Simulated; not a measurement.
# From HSE06 to G0W0: CdCu2GeSe4 (I-42m)

How far does one-shot GW move the HSE06 gap of CdCu2GeSe4 (I-42m)?

Main program and level: unnamed code; HSE06, then G0W0 on it, plane waves, PAW.

**What was measured.**

- Gap 1.2 eV: direct allowed gap from extrapolation of (alpha h nu)^2; optical absorption; 300 K; bulk crystal (single crystal grown by horizontal Bridgman method, annealed at 770 K) (“Specific features of band structure and optical anisotropy of Cu2CdGeSe4 quaternary compounds”, 2013, arxiv:1311.6753).

In doubt: masses and optical values from hybrid runs of this build are listed as unsure (step 3), which bears on the screening that GW takes from such a start; one-shot GW on d or f shells is unsure (step 3), so the values of those runs are not to be relied on.

## (1) The starting structure

The structure is tetragonal, space group I-42m (No. 121). Conventional cell: a = 5.748 Å, b = 5.748 Å, c = 11.053 Å, α = 90.00°, β = 90.00°, γ = 90.00°. Cd has 4 Se at 2.65 Å nearest. Nearest to Cu lie 4 Se at 2.41 Å. Nearest to Ge lie 4 Se at 2.38 Å. Nearest to Se lie 1 Ge at 2.38 Å and 2 Cu at 2.41 Å and 1 Cd at 2.65 Å. Farther neighbours and most contacts between anions are not listed.

Coordinates:

```cif
data_structure
_symmetry_space_group_name_H-M 'P 1'
_symmetry_Int_Tables_number 1
_cell_length_a 6.8604
_cell_length_b 6.8604
_cell_length_c 6.8604
_cell_angle_alpha 130.464
_cell_angle_beta 130.464
_cell_angle_gamma 72.665
_cell_volume 182.61
loop_
_atom_site_label
_atom_site_type_symbol
_atom_site_fract_x
_atom_site_fract_y
_atom_site_fract_z
_atom_site_occupancy
Cd1 Cd 0.00000 0.00000 0.00000 1
Cu2 Cu 0.25000 0.75000 0.50000 1
Cu3 Cu 0.75000 0.25000 0.50000 1
Ge4 Ge 0.50000 0.50000 0.00000 1
Se5 Se 0.40420 0.40420 0.54100 1
Se6 Se 0.59580 0.13680 0.00000 1
Se7 Se 0.86320 0.86320 0.45900 1
Se8 Se 0.13680 0.59580 0.00000 1
```

The cell and positions come from the Crystallography Open Database and are kept as given unless a step says otherwise.

## (2) The starting point: HSE06

The screened hybrid is the usual rung above semilocal functionals: a quarter of exact exchange, cut off beyond a few ångström.

This step: DFT, HSE06, plane waves, PAW; PAW set soft_1.

The input, input.yaml:

```yaml
crystal:
  lattice:
    - [-2.8741, 2.8741, 5.52665]
    - [2.8741, -2.8741, 5.52665]
    - [2.8741, 2.8741, -5.52665]
  atoms:
    - { symbol: Cd, position: [0.0, 0.0, 0.0] }
    - { symbol: Cu, position: [0.25, 0.75, 0.5] }
    - { symbol: Cu, position: [0.75, 0.25, 0.5] }
    - { symbol: Ge, position: [0.5, 0.5, 0.0] }
    - { symbol: Se, position: [0.4042, 0.4042, 0.541] }
    - { symbol: Se, position: [0.5958, 0.1368, 0.0] }
    - { symbol: Se, position: [0.8632, 0.8632, 0.459] }
    - { symbol: Se, position: [0.1368, 0.5958, 0.0] }
kpoints:
  mp_grid: { grid: [4, 4, 4] }
  band_path:
    path:
      - [0.0, 0.0, 0.0]
      - [0.0, 0.0, 0.5]
      - [0.25, 0.25, 0.25]
      - [0.0, 0.5, 0.0]
      - [0.5, 0.5, -0.5]
      - [0.31761139, 0.68238861, -0.31761139]
      - [-0.31761139, 0.31761139, 0.31761139]
      - [-0.13522277, 0.13522277, 0.5]
    npoints: 1
hamiltonian:
  xc: hse06
  pseudopotentials: { kind: paw, paw: { folder: soft_1 } }
scf:
  occupations: { method: fixed }
  n_extra_bands: 6
output:
  eigenvalues: true
```

Command:

```bash
$ dft run input.yaml --threads 24 --pin off --max-ram 82944MiB --backend cuda --events-out ev --progress --plain --runs-dir out --devices 1 --max-vram 78GiB
```

Numbers of over 12 decimals in the logs are rounded to 6 here.

Output:

```text
scf.n_extra_bands = 6 over 68 filled bands (N_el = 136.0): the run solves 74 bands
GPUs: using 1 of 1 available (devices: 1).
Engine: dft, aarch64-unknown-linux-gnu
Pseudopotentials: kind: paw
Pseudopotential: Cd, paw, valence charge 20, recommended cutoff 420 eV (normal), soft_1/Cd.paw
Pseudopotential: Cu, paw, valence charge 19, recommended cutoff 420 eV (normal), soft_1/Cu.paw
Pseudopotential: Ge, paw, valence charge 14, recommended cutoff 420 eV (normal), soft_1/Ge.paw
Pseudopotential: Se, paw, valence charge 16, recommended cutoff 420 eV (normal), soft_1/Se.paw
Functional definition: HSE06
  parameter a = 0.25
  parameter omega = 0.11/bohr
  exchange = pbe_x - a*pbe_x_sr(omega) + a*exact_x_sr(omega)
  correlation = pbe_c
davidson cushion auto → on  (no smearing: the cushion is to keep the highest requested band from converging to the state above it; pin scf.eigensolver.cushion to override)
[...]
Crystal: 8 atoms, lattice volume = 182.610 Å³
Basis set: ecut = 420 eV, 3635 PW (Γ)
Bands: 74, of which v1, the nominal top of the filled ones, is band 68 counted from 1 (67 counted from 0)
Symmetry: 8 space group operations
Space group: I-42m (ITA 121), of the structure as read, at distance tolerance 5.7e-5 Å
k-points: 13 of 64 (time reversal used)
Non-local potential: Cd, projectors of the file, l = 0: 3, l = 1: 2, l = 2: 2, l = 3: 1
Non-local potential: Cu, projectors of the file, l = 0: 3, l = 1: 2, l = 2: 3, l = 3: 1
Non-local potential: Ge, projectors of the file, l = 0: 2, l = 1: 2, l = 2: 3, l = 3: 1
Non-local potential: Se, projectors of the file, l = 0: 2, l = 1: 2, l = 2: 3, l = 3: 1
PAW form: soft (Blöchl's): semilocal exchange-correlation on the pseudo side does not see the compensation charge
PAW frozen core: Cd, regenerated for the run's functional, and the local potential with it (the file was generated under x = pbe(κ = 0.804, μ = 0.219515), c = pbe(β = 0.066725))
PAW frozen core: Cu, regenerated for the run's functional, and the local potential with it (the file was generated under x = pbe(κ = 0.804, μ = 0.219515), c = pbe(β = 0.066725))
PAW frozen core: Ge, regenerated for the run's functional, and the local potential with it (the file was generated under x = pbe(κ = 0.804, μ = 0.219515), c = pbe(β = 0.066725))
PAW frozen core: Se, regenerated for the run's functional, and the local potential with it (the file was generated under x = pbe(κ = 0.804, μ = 0.219515), c = pbe(β = 0.066725))
PAW one-centre angular grid: Cd, 590 points (default); XC on 64 Gauss nodes
PAW one-centre angular grid: Cu, 590 points (default); XC on 64 Gauss nodes
PAW one-centre angular grid: Ge, 590 points (default); XC on 64 Gauss nodes
[...]
Initial density: superposition of atomic densities (chi_scale 0.1, normalization cell, long waves kept (reshape's long-wave potential 0.02 eV rms))
Initial wavefunctions: pseudopotential atomic-orbital guess
[...]
Functional: x = pbe(κ = 0.804, μ = 0.219515), c = pbe(β = 0.066725), warm-up for x = pbe(κ = 0.804, μ = 0.219515) + 0.25 (exact − pbe) at short range (hse, ω = 0.207870 Å⁻¹), c = pbe(β = 0.066725); HSE06 as pw.x's `hse` composes it (authors' and Libxc's form: `xc: wpbeh`)
SCF iter   1: F=—  HF=-47680.099219 eV  |F-HF|=—  |Δ(HF+E_count)|=         —  Δρ=5.38e-2  dr2=5.39e0  ethr=1.00e-1  ⟨swp⟩=5.7  Hψ=2577  notcnv=0
preconditioner: auto → none  [insulator: Δε(μ)=0.043 eV  Ē_g=8.878 eV  n_scr=60 (ndim 8)  ℏωp=21.6 eV  f_vac=0.092]
SCF iter   2: F=—  HF=-47680.231073 eV  |F-HF|=—  |Δ(HF+E_count)|=   1.32e-1  Δρ=9.46e-2  dr2=1.17e1  ethr=3.97e-3  ⟨swp⟩=4.5  Hψ=2810  notcnv=0  defer=2
[...]
SCF iter  11: F=-47678.866395 eV  HF=-47678.866395 eV  |F-HF|=9.43e-9  |Δ(HF+E_count)|=   1.32e-7  Δρ=4.99e-6  dr2=1.96e-8  ethr=6.80e-10  ⟨swp⟩=3.0  Hψ=2194  notcnv=0
SCF 1 converged in 11 iterations: F = -47678.866395 eV  dr2 = 1.96e-8
  greatest PAW one-centre occupation: 1.000 electrons in one spin orbital (limit 2), on the Cd atom at site 0 (counted from 0), in its partial waves of l = 0
[...]
hybrid outer 1: dexx = +7.129e-2 eV, tail = 9.51e-4 eV
[...]
SCF 3 converged in 5 iterations: F = -47688.151737 eV  dr2 = 2.05e-8
[...]
hybrid outer 2: dexx = +1.011e-5 eV, tail = 3.59e-7 eV, Δε = 7.55e-3 eV (about 2.53e-4 eV left of the loop's levels)
the search or the solves at the SCF's close seem to have found levels that the self-consistency loop had missed (the run counts 1). By its estimate they hold under 1e-12 electrons; where the run keeps them, the occupations were computed again with them
[...]
NSCF: frozen V_eff on 8 k-points
hybrid SCF converged: 2 outer / 11 inner (+11 warm-up), last move |dexx| = 1.01e-5 eV, tail = 3.59e-7 eV
Stability not checked: this state was not tested for a lower state beside it, because the functional holds exact exchange (a hybrid, or Hartree-Fock), whose exchange loop this test does not read (fock_operator; see scf.lower_state_search)
Free energy (F): -47688.151735 eV
Frozen-core exchange: fock
Harris-Foulkes:  -47688.151735 eV  (|F-HF|=4.30e-9)
Internal energy: -47688.151735 eV  (E = F + TS)
E sigma→0 (E₀):  -47688.151735 eV
Fermi energy:    8.064014 eV
--- Per-component energies (eV) ---
  E_band       = -3568.966884
  E_kinetic    = 1495.120590
  E_local      = -28574.918977  (includes V_loc(G=0)·N_el)
  E_nonlocal   = 736.935329
  E_hartree    = 13574.458832
  E_xc         = -567.205127
  E_vxc        = -637.408482  (∫ρ·V_xc dr)
  E_exx        = -635.020415  (= α·E_x^exact, valence–valence)
  E_paw        = -17796.137609  (= ΣΔE_a)
  E_vpaw       = -2467.569772  (= ΣTr[D̂ρ^β])
  E_aug_tail   = 0.000863  (compensation charges beyond the density's cutoff)
  E_ewald      = -15915.683427
  E_core_change = -5.701794  (= ΣΔE_core)
  E_smearing   = -0.000000  (= −TS)
  E_closure    = 0.000000  (closes the sum)
  Σ components = -47688.151735   (vs F -47688.151735, Δ=0.00e0)
--- Band table (eV; the first three rows and the last of 13) ---
  k-point 0: bands = ["-108.7795", "-108.7795", "-99.6151", "-64.6401", "-64.6401", "-64.6398", "-64.6398", "-64.5878", "-64.5878", "-59.3649", "-59.3215", "-59.3215", "-43.4960", "-43.4958", "-43.4958", "-43.4958", "-43.4616", "-43.4616", "-43.4614", "-43.4614", "-43.4382", "-43.4382", "-43.4381", "-43.4381", "-43.3350", "-43.3350", "-43.3349", "-43.3349", "-43.3349", "-43.3348", "-43.3348", "-43.3348", "-20.5258",  [...]
  k-point 1: bands = ["-108.7794", "-108.7794", "-99.6151", "-64.6401", "-64.6399", "-64.6399", "-64.6397", "-64.5878", "-64.5878", "-59.3649", "-59.3215", "-59.3215", "-43.4960", "-43.4959", "-43.4958", "-43.4957", "-43.4616", "-43.4616", "-43.4614", "-43.4614", "-43.4382", "-43.4382", "-43.4381", "-43.4381", "-43.3350", "-43.3349", "-43.3349", "-43.3349", "-43.3349", "-43.3348", "-43.3348", "-43.3348", "-20.5258",  [...]
  k-point 2: bands = ["-108.7794", "-108.7794", "-99.6150", "-64.6401", "-64.6401", "-64.6397", "-64.6397", "-64.5878", "-64.5878", "-59.3649", "-59.3215", "-59.3215", "-43.4959", "-43.4958", "-43.4958", "-43.4958", "-43.4616", "-43.4616", "-43.4614", "-43.4614", "-43.4382", "-43.4382", "-43.4382", "-43.4381", "-43.3350", "-43.3349", "-43.3349", "-43.3349", "-43.3349", "-43.3349", "-43.3348", "-43.3348", "-20.5258",  [...]
  k-point 12: bands = ["-108.7795", "-108.7794", "-99.6151", "-64.6400", "-64.6400", "-64.6398", "-64.6398", "-64.5878", "-64.5877", "-59.3649", "-59.3215", "-59.3215", "-43.4961", "-43.4958", "-43.4958", "-43.4957", "-43.4617", "-43.4615", "-43.4614", "-43.4614", "-43.4382", "-43.4381", "-43.4381", "-43.4381", "-43.3350", "-43.3350", "-43.3349", "-43.3349", "-43.3349", "-43.3348", "-43.3348", "-43.3348", "-20.5257", [...]
```

Run time: 12 s. Hardware: 1 × NVIDIA GB200 (shared by 2 runs) with 24 threads of Arm Neoverse V2, shared host; peak memory 1.8 GiB; 2 min of CPU time.

This step gave:

- gap: 0.9650 eV
- valence top at: Γ
- conduction bottom at: Γ
- least direct gap: 0.9650 eV
- exact-exchange fraction: 0.25

The gap is direct, at Γ.

## (3) The quasiparticle correction

Now the one-shot GW correction: screening in the RPA, then the self-energy of the levels asked for. This step takes PAW set soft_1 files.

This step: G0W0 on HSE06, plane waves, PAW; PAW set soft_1.

input.yaml, the sections that differ from step 2:

```yaml
kpoints:
  mp_grid: { grid: [4, 4, 4] }
scf:
  occupations: { method: fixed }
gw:
  n_empty_bands: 427
  ecut_chi: 102
  qp_bands: [v2, c2]
  qp_kpoints: band_edges
  screening: { model: contour_deformation }
# crystal, hamiltonian: as in step 2
# output: removed
```

Output:

```text
GPUs: using 1 of 1 available (devices: 1).
[...]
Crystal: 8 atoms, lattice volume = 182.610 Å³
Basis set: ecut = 420 eV, 3635 PW (Γ)
Bands: 82, of which v1, the nominal top of the filled ones, is band 68 counted from 1 (67 counted from 0)
[... 1 set-up line as in the run before ...]
[...]
k-points: 13 of 64 (time reversal used)
[...]
SCF iter   1: F=—  HF=-47680.310743 eV  |F-HF|=—  |Δ(HF+E_count)|=         —  Δρ=5.26e-2  dr2=5.34e0  ethr=1.00e-1  ⟨swp⟩=6.9  Hψ=3187  notcnv=0
[...]
SCF iter   2: F=—  HF=-47680.026443 eV  |F-HF|=—  |Δ(HF+E_count)|=   2.84e-1  Δρ=8.48e-2  dr2=9.48e0  ethr=3.93e-3  ⟨swp⟩=4.2  Hψ=3020  notcnv=0
[...]
SCF iter  11: F=-47678.866395 eV  HF=-47678.866395 eV  |F-HF|=1.51e-8  |Δ(HF+E_count)|=   4.70e-8  Δρ=4.17e-6  dr2=2.09e-8  ethr=2.75e-10  ⟨swp⟩=3.0  Hψ=2459  notcnv=0
SCF 1 converged in 11 iterations: F = -47678.866395 eV  dr2 = 2.09e-8
[...]
hybrid outer 1: dexx = +6.226e-2 eV, tail = 8.26e-4 eV
[...]
SCF 3 converged in 5 iterations: F = -47688.151735 eV  dr2 = 2.06e-8
[...]
guard bands above this table: 8 of the run's 82 bands. The solve was not asked for them (output.publish_guard_bands: true or output.eigenvalues: true publishes all)
--- G₀W₀: contour deformation, 7 samples at zero and on the imaginary axis and 2 off it, 64 q-points, 427 empty bands' worth ---
  eigenvalues of the whole cell's RPA ε∞ on this k-mesh (on a slab, of 1 + 4πα/V) = 8.3067, 8.3067, 9.3263; static W/v taken at q = 0 is 0.116095
  gw.qp_kpoints: band_edges: 8 of 13 stored k-points solved, in 1 pass; an edge of the gap read off the rows below is read off those points alone
    valence top: of the k-points left out ik 11 came nearest to being solved in a further pass, in band 68 (counted from 1, as in the quasiparticle table): it holds the edge there only if its correction is more favourable than any solved in that band by at least 0.652 eV; those differ by 0.028 eV
    conduction bottom: of the k-points left out ik 4 came nearest to being solved in a further pass, in band 69 (counted from 1, as in the quasiparticle table): it holds the edge there only if its correction is more favourable than any solved in that band by at least 1.186 eV; those differ by 0.104 eV
    ik  band        ε_KS         Σx   Σc(E_QP)       V_xc       Z   E_QP_lin       E_QP  E_QP is
     0    67      8.0440   -28.7633     3.5132   -25.5050  0.7457     8.2971     8.2989  root
     0    68      8.0640   -28.5241     3.3504   -25.4284  0.7470     8.3169     8.3187  root
     0    69      9.0291   -11.2994    -3.2050   -14.6889  0.7904     9.2146     9.2136  root
     0    70     10.7831    -8.1566    -3.4213   -11.5780  0.7928    10.7833    10.7833  root
     1    67      7.1284   -29.2550     3.9859   -25.5654  0.7304     7.4219     7.4247  root
     1    68      7.8238   -28.7431     3.6668   -25.3276  0.7425     8.0733     8.0752  root
     1    69     10.2230   -12.1533    -3.2928   -15.6831  0.7767    10.4618    10.4599  root
     1    70     11.4953    -9.7664    -3.7495   -13.6321  0.7802    11.6120    11.6116  root
     2    67      7.5880   -29.2215     4.0223   -25.4669  0.7364     7.8535     7.8557  root
     2    68      7.6683   -28.7560     3.7530   -25.2566  0.7406     7.9199     7.9218  root
     2    69      9.5216   -11.6792    -3.1715   -15.0672  0.7847     9.7396     9.7381  root
     2    70     11.1428    -9.4182    -3.9461   -13.4878  0.7810    11.2669    11.2664  root
     3    67      7.5161   -28.9562     3.8041   -25.4224  0.7377     7.7843     7.7865  root
     3    68      7.7941   -28.4873     3.5220   -25.2172  0.7435     8.0442     8.0461  root
     3    69     10.2528   -12.7817    -3.1855   -16.2160  0.7763    10.5037    10.5016  root
     3    70     11.4891    -9.0356    -3.6850   -12.7872  0.7832    11.5557    11.5556  root
     6    67      7.5711   -28.2978     3.6080   -24.9345  0.7411     7.8140     7.8158  root
     6    68      7.6170   -29.0709     3.8768   -25.4599  0.7380     7.8808     7.8829  root
     6    69     10.0701   -11.9138    -3.2424   -15.3814  0.7798    10.2969    10.2952  root
     6    70     11.3120    -9.9061    -3.6297   -13.6481  0.7831    11.4246    11.4242  root
     7    67      7.3535   -29.9696     4.2822   -25.9852  0.7297     7.6485     7.6513  root
     7    68      7.5794   -29.1400     4.0112   -25.3933  0.7365     7.8417     7.8438  root
     7    69      9.9602   -12.1397    -3.2013   -15.5781  0.7780    10.1992    10.1973  root
     7    70     10.7279    -9.0646    -3.8381   -13.0000  0.7896    10.8255    10.8252  root
     8    67      7.5932   -29.2438     3.8576   -25.6656  0.7373     7.8702     7.8726  root
     8    68      7.5932   -29.2438     3.8576   -25.6656  0.7373     7.8702     7.8726  root
     8    69     10.2773   -13.5360    -2.9182   -16.6982  0.7768    10.5233    10.5212  root
     8    70     10.9706    -9.1602    -3.5304   -12.7626  0.7851    11.0429    11.0426  root
     9    67      6.9794   -29.8367     4.3347   -25.8167  0.7242     7.2909     7.2941  root
     9    68      7.6075   -29.0848     3.7962   -25.5585  0.7389     7.8754     7.8775  root
     9    69     10.5844   -13.8399    -3.0464   -17.1746  0.7693    10.8757    10.8726  root
     9    70     11.3987    -8.7695    -3.6169   -12.4359  0.7857    11.4483    11.4482  root
```

Wall time 47 s (1 × NVIDIA GB200 (shared by 2 runs) with 24 threads); peak memory 2.9 GiB.

This step gave:

```yaml
bands_summed: 495
rpa_eps_infinity_on_this_mesh_eigenvalues: 8.307, 8.307, 9.326
plane_waves_in_the_screening_matrix: 437
q_points_in_the_mesh: 64
g0w0_gap_on_the_mesh: 0.8949 eV
k_of_the_valence_top: 0, 0, 0
k_of_the_conduction_bottom: 0, 0, 0
starting_gap_on_the_mesh: 0.9650 eV
z_at_the_valence_top: 0.7470
z_at_the_conduction_bottom: 0.7904
least_direct_g0w0_gap_on_the_computed_points: 0.8949 eV
```

The gap on the mesh goes from 0.97 eV to 0.89 eV, a correction of −0.07 eV. Between the two edge states, bare exchange in place of the xc potential would open the gap by 6.49 eV, and correlation takes back 6.56 eV.

Limits: finite bands, cutoff and mesh; d shell near the gap, gap tends to lie low; no spin-orbit coupling. v1 is the top filled band, c1 the lowest empty one. The levels before and after the correction (eV, zero at the valence-band top of each column):

|  | conduction bottom | valence top |
| --- | --- | --- |
| HSE06 | 0.97 | 0.00 |
| G0W0 | 0.89 | 0.00 |

|  | level | occupation | energy (eV) |
| --- | --- | --- | --- |
| HSE06 | Γ v2 | 2 | -0.020 |
| HSE06 | Γ v1 | 2 | 0.000 |
| HSE06 | Γ c1 | 0 | 0.965 |
| HSE06 | Γ c2 | 0 | 2.719 |
| G0W0 | Γ v2 | 2 | -0.020 |
| G0W0 | Γ v1 | 2 | 0.000 |
| G0W0 | Γ c1 | 0 | 0.895 |
| G0W0 | Γ c2 | 0 | 2.465 |

Mean over the mesh in bins of 0.25 1/Å. The static inverse dielectric function, diagonal by length of q+G:

| length of q+G (Å⁻¹) | static inverse dielectric function, diagonal |
| --- | --- |
| 0.30 | 0.180 |
| 0.52 | 0.234 |
| 0.75 | 0.301 |
| 0.99 | 0.374 |
| 1.25 | 0.448 |
| 1.50 | 0.521 |
| 1.75 | 0.589 |
| 2.01 | 0.651 |
| 2.26 | 0.705 |
| 2.52 | 0.751 |
| 2.77 | 0.788 |
| 3.01 | 0.819 |
| 3.25 | 0.847 |
| 3.51 | 0.872 |
| 3.75 | 0.894 |
| 4.00 | 0.913 |
| 4.25 | 0.930 |
| 4.50 | 0.944 |
| 4.75 | 0.955 |
| 5.00 | 0.965 |
| 5.15 | 0.970 |

The parts of the quasiparticle energy at the two band edges (eV; QP = start + Σx + Σc − Vxc):

| run | edge | start | Σx | Σc | Vxc | Z | QP |
| --- | --- | --- | --- | --- | --- | --- | --- |
| G0W0 | valence top | 8.06 | -28.52 | 3.35 | -25.43 | 0.75 | 8.32 |
| G0W0 | conduction bottom | 9.03 | -11.30 | -3.21 | -14.69 | 0.79 | 9.21 |

For a hybrid start, Vxc holds its share of exact exchange.

## (4) Summary of results

* HSE06 gap: 0.97 eV, direct
* G0W0 gap on the mesh: 0.89 eV, from k = Γ to k = Γ
* GW settings: 4×4×4 mesh, 427 empty bands, screening to 102 eV, PAW set soft_1 files
* known limits: not at the basis limit; d shell near the gap, gap tends to lie low; no spin-orbit coupling

The correction moves the gap on the mesh from 0.97 eV to 0.89 eV (−0.07 eV): the valence edge shifts by +0.25 eV and the conduction edge by +0.18 eV on the run's own scale. Z is 0.75 and 0.79 at the edges, as usual for well-defined quasiparticles. The GW step took 47 s, about 3.9 times the 12 s of the HSE06 step. Bands and cutoff are finite, so the gap is not at the basis limit. The miss can reach some tenths of an eV and take either sign; the mesh is an error of its own. Against experiment, by G0W0@HSE06: the direct gap of 0.89 eV lies −0.31 eV from the measured 1.2 eV (direct, 300 K, 2013). An exciton line or allowed optical edge lies below the quasiparticle gap by the binding energy; a forbidden edge can push the onset above it. The calculation has static nuclei and no excitons; a measured gap holds zero-point and thermal motion, which mostly lowers it. A d shell, filled or nearly so, lies near the gap. One-shot GW converges very slowly in bands there, not always from below, and on a semilocal start the gap tends to come out low; starts rich in exact exchange can overshoot instead. The many-body steps are scalar-relativistic: spin-orbit coupling is not in them.

[Paths, hosts, dates, memory and timing lines, banners, echoed tables and standing remarks are left out of the program output.]

[Logs are printed without paths, hosts, clocks, repeated set-up lines and the standing remarks that a program may print on its own settings, such as how far it seeks lower states.]

[Runs of the session that timed out or met a known fault of the program may be left out.]

[Cells called generated may have been cut or substituted from an entry of the Crystallography Open Database or the Materials Project.]

[Hosts, paths, dates, database ids (printed as entryN), source tags and the programs' standing remarks are cut or masked in the printed files.]
